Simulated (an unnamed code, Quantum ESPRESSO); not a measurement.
The system is CdBr2, space group R-3m.

```xyz
3
Lattice="1.9586 1.1308 6.0948 -1.9586 1.1308 6.0948 0.0000 -2.2616 6.0948" Properties=species:S:1:pos:R:3 pbc="T T T"
Cd    0.0000    0.0000    0.0000
Br    0.0000    0.0000    4.5549
Br    0.0000    0.0000   13.7294
```

Level of theory: DFT LDA, scalar-relativistic, plane waves, PAW; PAW set soft_1, in the unnamed code. Run with cutoff 420 eV, 6×6×6 k-mesh, fixed occupations, PAW set soft 1. Semilocal functionals usually give gaps that are too small, and light masses that are too light along with them. Spin–orbit coupling is left out, which can shift and split bands of the heavier elements.

The database entry behind the starting cell has ideal inner coordinates that were not refined, so it need not match the best structure at ambient conditions.

What does the calculation give for the Born charge (rows field, columns displacement)?

Neutrality makes the Born charges add up to zero. The most electronegative element, Br, alone carries negative charge. Symmetry leaves 2 kinds of site among the 3 atoms, and equivalent atoms share their principal values. Mean Born charge (rows field, columns displacement): Cd1 2.35, Br2 -1.18 e.

Born charge (rows field, columns displacement) (e), principal values of the symmetric part by kind of site:

```csv
atom,atoms with these values,low,middle,high,mean
Cd1,1,1.63,2.72,2.72,2.35
Br2,2,-1.36,-1.36,-0.82,-1.18
```

In full for Cd1:

```
2.72 0.00 0.00
0.00 2.72 0.00
0.00 0.00 1.63
```

Measured cost of this study's runs, whether or not they are used above (LDA, CdBr2, 3 atoms), on shared hosts:

| program | run | k-mesh | cutoff | dense mesh | hardware | runs | wall time |
| --- | --- | --- | --- | --- | --- | --- | --- |
| unnamed code | SCF | 6×6×6 | 420 eV | – | 4 threads of Intel Xeon Platinum 8488C (Sapphire Rapids) | 1 | 0.78 s |
| unnamed code | relaxation of atoms | 6×6×6 | 420 eV | – | 4 threads of Intel Xeon Platinum 8488C (Sapphire Rapids) | 1 | 2.5 s |
| unnamed code | SCF, dense-mesh levels and bands, from a saved state | 6×6×6 | 420 eV | 12×12×12 | 4 threads of Intel Xeon Platinum 8488C (Sapphire Rapids) | 1 | 3.1 s |
| unnamed code | SCF and states at listed k-points, from a saved state | 6×6×6 | 420 eV | – | 4 threads of Intel Xeon Platinum 8488C (Sapphire Rapids) | 3 | 1.1 to 3 s each |
| unnamed code | relaxation of atoms and states at listed k-points | 6×6×6 | 420 eV | – | 4 threads of Intel Xeon Platinum 8488C (Sapphire Rapids) | 6 | 2.6 to 4.9 s each |
| unnamed code | DFPT phonons | 6×6×6 | 420 eV | – | 4 threads of Intel Xeon Platinum 8488C (Sapphire Rapids) | 1 | 34 s |

Each time is that of one step. Some steps read the files of earlier runs, which need not all be listed here.

[Launcher and loader lines and one remark on files are left out of these logs.]

[Logs are printed without paths, hosts, clocks, repeated set-up lines and the standing remarks that a program may print on its own settings, such as how far it seeks lower states.]

[Hosts, paths, dates, database ids (printed as entryN), source tags and the programs' standing remarks are cut or masked in the printed files.]

[This study's Quantum ESPRESSO runs used version 7.5.]
